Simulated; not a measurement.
# GaN (F-43m): V_N, q = 0, part 2 of 2

One charge state (0) of a vacancy in GaN (F-43m), run in a cell of 54 host atoms with 1 N taken out.

Plane-wave PAW DFT, r2SCAN; relaxation and single points of a defect supercell.

So far: Set-up; Relaxation, r2SCAN.

## 3. Single point on the relaxed structure

Level of this step: plane-wave PAW DFT, r2SCAN; single point of a neutral defect supercell on the structure relaxed with r2SCAN; PAW set soft_1.

This run also reports how far each state near the gap is spread, and the spin density at the nuclei.

Contents of q0_M1.point/input.yaml:

```yaml
crystal:
  checkpoint: "../q0_M1.relax.run"
  host: checkpoint
basis:
  ecutwfc: 500
  xc_grid: 2
hamiltonian:
  xc: r2scan
  pseudopotentials: { kind: paw, paw: { folder: soft_1 } }
kpoints:
  mp_grid: { grid: [2, 2, 2], shift: [0.5, 0.5, 0.5] }
magnetization:
  spin_polarized: true
  initial_magnetization: 1
  spin_locking: { lock_magnetization: hard }
scf:
  occupations: { method: fixed }
  max_iter: 80
output:
  forces: true
  eigenvalues: true
  charged_corrections:
    epsilon: 6.0
    static_epsilon: 10.56
    defect_position: [0.416667, 0.416667, 0.416667]
  eigenstates: { localisation: true }
  populations: true
  efg: {}
checkpoint:
  read: "../q0_M1.relax.run"
  write: "../q0_M1.point.run"
  compress: false
  write_wavefunctions: false
  write_every: 100000
```

Run with:

```console
dft run input.yaml --threads 8 --pin off --max-ram 15073MiB --backend cpu --events-out ev --progress --plain --runs-dir out
```

Numbers of over 12 decimals in the logs are rounded to 6 here.

What it wrote:

```text
[...]
crystal.checkpoint: the structure is that of <dir>, a `relax` run, at its step 9: its result, under r2scan at a charge of 0 e; 53 atoms read, 0 with a starting moment; crystal.structure_sha256 for this input is
[...]
Crystal: 53 atoms, lattice volume = 587.120 Å³
Basis set: ecut = 500 eV, 15009 PW (Γ), exchange–correlation on 144×144×144 points (8 copies of the dense FFT grid, shifted against one another)
Bands: 294, of which v1, the nominal top of the filled ones, is band 241 counted from 1 (240 counted from 0)
Symmetry: 1 space group operations
[...]
k-points: 4 of 8 (time reversal used)
[...]
Stability of the state it starts from, as read at its close in the collinear treatment: not read, because the mixer in use, unlike msr1, does not test its closes by its own steps (another_mixer); its run was given moments
Starting moments: Σ|m| = 1 μB on 53 of 53 sites; this step starts from the density that it was given
[...]
SCF iter   1: F=—  HF=-112372.477821 eV  |F-HF|=—  |Δ(HF+E_count)|=         —  Δρ=8.91e-7 (↑8.68e-7 ↓8.91e-7)  dr2=1.07e-8  dr2_τ=6.02e-11  dr2_m=1.17e-11  M=1.000 μB ∫|m|=1.144 μB  β_m=1.20  ethr=1.65e-11  ⟨swp⟩=3.5  Hψ=5807  notcnv=0
[...]
SCF iter   2: F=-112372.477821 eV  HF=-112372.477821 eV  |F-HF|=2.39e-8  |Δ(HF+E_count)|=   2.38e-8  Δρ=7.11e-7 (↑7.10e-7 ↓7.11e-7)  dr2=7.11e-9  dr2_τ=3.44e-11  dr2_m=1.81e-12  M=1.000 μB ∫|m|=1.144 μB  ethr=2.22e-12  ⟨swp⟩=2.6  Hψ=4321  notcnv=0
SCF 1 converged in 2 iterations: F = -112372.477821 eV  dr2 = 7.11e-9
[...]
this state was not tested for a lower state beside it, because the mixer in use, unlike msr1, does not test its closes by its own steps (another_mixer; see scf.mixing.algorithm and scf.lower_state_search)
SCF converged after 2 iterations
Magnetization: 1.0000 μB (241.0000 up, 240.0000 down)
Absolute magnetization: 1.1386 μB (∫|ρ↑−ρ↓|, with the PAW one-centre terms)
[...]
Per-site moments (μB) at R_I (Å): [(9.874274948889639e-5, 0.790832), (0.00154818, 0.790174), (0.000430581, 0.790121), [... 50 left out ...]
Free energy (F): -112372.477821 eV
[...]
Internal energy: -112372.477821 eV  (E = F + TS)
E sigma→0 (E₀):  -112372.477821 eV
Fermi energy:    12.350484 (↑ 12.350484, ↓ 9.859722) eV
[...]
--- Forces (eV/Å), atoms counted from 1 ---
  atom   1  Ga    -0.00082487     0.00026509    -0.00194487
  atom   2  N      0.00101970     0.00115310     0.00074647
  [... 13 atoms left out ...]
  atom  16  N      0.00401860    -0.00660960    -0.00014161
  [... 5 atoms left out ...]
  atom  22  N      0.00214361     0.00074475     0.00249247
  [... 3 atoms left out ...]
  atom  26  N     -0.00116535    -0.00104231     0.00164357
  atom  27  Ga    -0.00260252    -0.00463550     0.00930016
  atom  28  Ga     0.00095378    -0.00008625     0.00634146
  atom  29  N      0.00423190     0.00435393     0.00188687
  [... 2 atoms left out ...]
  atom  32  Ga     0.00121810    -0.00344137    -0.00659919
  [... 6 atoms left out ...]
  atom  39  N     -0.00094349    -0.00074172    -0.00017901
  [... 3 atoms left out ...]
  atom  43  N      0.00495071     0.00048339    -0.00267001
  atom  44  Ga    -0.00623553     0.00266763    -0.00634040
  [... 9 atoms left out ...]
  max |Σ_I F_I| component: 1.66e-3 eV/Å
--- PAW observables at the nuclei: V_zz in 10²¹ V/m², potentials from the cell's mean, atoms counted from 1 ---
  [... 30 lines on atoms farther from the defect left out ...]
  atom  16  N  V_zz =    +1.766771   η = 0.1284   by run symmetry: allowed
            electrostatic potential = -518.435549 V   contact ρ = 1412.440652 e/Å³   contact ρ_s (e/Å³): all electrons +0.021260, valence +0.015258
  [... 10 lines on atoms farther from the defect left out ...]
  atom  22  N  V_zz =    +0.782052   η = 0.3856   by run symmetry: allowed
[...]
atom  26  N  V_zz =    +1.835216   η = 0.0870   by run symmetry: allowed
[...]
atom  27  Ga V_zz =    +6.559606   η = 0.5151   by run symmetry: allowed
[...]
atom  28  Ga V_zz =    +6.557567   η = 0.5104   by run symmetry: allowed
[...]
atom  29  N  V_zz =    +1.850572   η = 0.0956   by run symmetry: allowed
[...]
atom  32  Ga V_zz =    +6.532418   η = 0.4878   by run symmetry: allowed
[...]
atom  39  N  V_zz =    +1.766377   η = 0.1292   by run symmetry: allowed
[...]
atom  43  N  V_zz =    +0.829465   η = 0.4312   by run symmetry: allowed
[...]
atom  44  Ga V_zz =    +6.503058   η = 0.4925   by run symmetry: allowed
[...]
--- Band table (eV; the first three rows and the last of 8) ---
[...]
[... further k-points left out ...]
--- Löwdin populations: 53 sites ---
  site symbol       q [e]    m [muB]
     0     Ga     12.1511     0.0003
     1      N      5.8184     0.0017
  [... 13 atoms left out ...]
    15      N      5.7975    -0.0040
  [... 5 atoms left out ...]
    21      N      5.8101     0.0449
  [... 3 atoms left out ...]
    25      N      5.7968    -0.0038
    26     Ga     12.3865     0.1411
    27     Ga     12.3892     0.1481
    28      N      5.7970    -0.0033
  [... 2 atoms left out ...]
    31     Ga     12.3888     0.1492
  [... 6 atoms left out ...]
    38      N      5.7976    -0.0040
  [... 3 atoms left out ...]
    42      N      5.8093     0.0387
    43     Ga     12.3891     0.1491
  [... 9 atoms left out ...]
  spilling = 0.001653 (of n_electrons = 481.000000)
```

Elapsed: 67 s, on 8 threads of Arm Neoverse V1, shared host; peak memory 7.4 GiB; 7.9 min of CPU time.

States next to the filling edge at the first k-point, on the run's own zero (eigenstates.tsv). The participation number counts the atoms that a state is spread over, of 53; bands count from 0.

```csv
spin,band,energy (eV),occupation,participation,largest share on,share
down,234,9.208,1.00,32.1,N16,0.05
down,235,9.407,1.00,31.9,N53,0.05
down,236,9.413,1.00,35.5,N16,0.05
down,237,9.435,1.00,37.9,N29,0.05
down,238,9.855,1.00,30.7,N18,0.05
down,239,9.860,1.00,31.3,N6,0.05
down,240,13.000,0.00,20.0,Ga27,0.16
down,241,13.541,0.00,21.2,Ga28,0.12
down,242,13.735,0.00,19.5,Ga28,0.15
down,243,13.854,0.00,10.5,Ga32,0.18
down,244,14.646,0.00,48.0,Ga32,0.03
up,235,9.360,1.00,40.1,N26,0.04
up,236,9.381,1.00,32.4,N53,0.05
up,237,9.404,1.00,32.9,N16,0.05
up,238,9.838,1.00,30.3,N18,0.05
up,239,9.840,1.00,30.8,N6,0.05
up,240,12.351,1.00,12.2,Ga27,0.17
up,241,13.215,0.00,25.8,Ga28,0.13
up,242,13.666,0.00,27.5,Ga28,0.10
up,243,13.743,0.00,10.1,Ga32,0.19
up,244,14.498,0.00,42.0,Ga32,0.05
up,245,14.771,0.00,49.7,Ga13,0.03
```

Under r2SCAN at the first k-point of a 2×2×2 shifted mesh, the highest filled state is spin up, spread over 12 of 53 atoms, and the lowest empty one, 0.65 eV above it, is spin down, spread over 20 of 53 atoms.

Valence electrons by atom (Löwdin), nearest atoms first, with the excess over far atoms of the same element, which can also hold differences between inequivalent host sites (the log counts sites from 0):

```csv
atom,distance from the centre (Å),electrons,excess
Ga44,1.83,12.389,0.237
Ga27,1.83,12.386,0.235
Ga28,1.83,12.389,0.237
Ga32,1.84,12.389,0.237
N39,3.06,5.798,-0.021
N26,3.06,5.797,-0.022
N29,3.06,5.797,-0.022
N16,3.06,5.798,-0.021
```

The atoms' spheres hold 0.41 of the 1 μB, none over 0.04 μB.

Contact couplings A = (2/3) μ0 ge μB gN μN ρs / (2S h), for each element's most abundant magnetic isotope:

```csv
atom,isotope,distance from the centre (Å),contact spin density (e/Å³),A (MHz)
Ga44,69Ga,1.83,4.92,783.6
Ga32,69Ga,1.84,4.91,783.0
Ga28,69Ga,1.83,4.79,764.4
Ga27,69Ga,1.83,4.66,743.2
Ga19,69Ga,4.83,0.615,98.0
Ga7,69Ga,4.82,0.615,98.0
Ga9,69Ga,4.83,0.508,81.1
Ga21,69Ga,4.83,0.508,81.0
N22,14N,3.15,0.472,22.6
N10,14N,3.15,0.472,22.6
```

From the caveats of place-levels on the r2SCAN run of this state at a 2×2×2 shifted mesh, each cut to its opening words:

- charge 0 (1 μB): its alignment with the host at atomic sites is doubtful: the mean over the far sites moves by -0.0626 eV from their farther parts to their nearer, more than [...]
- charge 0 (1 μB): flagged: stability check not made

## 4. Results

```
charge                                                                 : 0
total moment                                                           : 1.00 μB, locked in the input
energy gained in the first finished relaxation of this state as set up : 1.60 eV, from the randomly displaced start
largest displacement from the ideal sites                              : 0.15 Å
atoms nearest to the centre                                            : Ga 1.83, Ga 1.83, Ga 1.83, Ga 1.84, N 3.06, N 3.06, N 3.06, N 3.06 Å
highest filled state at the first k-point                              : spin up, spread over 12 of 53 atoms
lowest empty state at the first k-point                                : 0.65 eV above it, spin down, spread over 20 of 53 atoms
largest contact hyperfine coupling                                     : 784 MHz (69Ga, Ga44)
```

In words: At charge 0 the cell relaxes by 1.60 eV from its start (a figure that depends in part on that start) in its first finished relaxation; after the last one (r2SCAN) atoms stand up to 0.15 Å from the ideal sites; at the first k-point the highest filled state is spread over 12 of 53 atoms and the lowest empty one lies 0.65 eV above it. place-levels (r2SCAN) holds charge 0 at 1 μB, and puts (+1/0) at 2.36 eV and (0/−1) at 2.71 eV above the valence top, with a gap of 2.47 eV. The energy fell by 1.604 eV from the randomly displaced start; against the sites as typed, Ga28 ends farthest off, by 0.15 Å, once the mean shift is taken out. What this leaves open: r2SCAN makes the gap too small and tends to spread out bound carriers.

[Logs are printed without paths, hosts, clocks, repeated set-up lines and the standing remarks that a program may print on its own settings, such as how far it seeks lower states.]

[Hosts, paths, dates, database ids (printed as entryN), source tags and the programs' standing remarks are cut or masked in the printed files.]

[A defect's name tells the site on which it was built; relaxed atoms can leave that site.]

[For some hosts the program warned that the k-mesh of the response run may be too coarse for force constants and the static dielectric constant; such warnings are not shown here.]
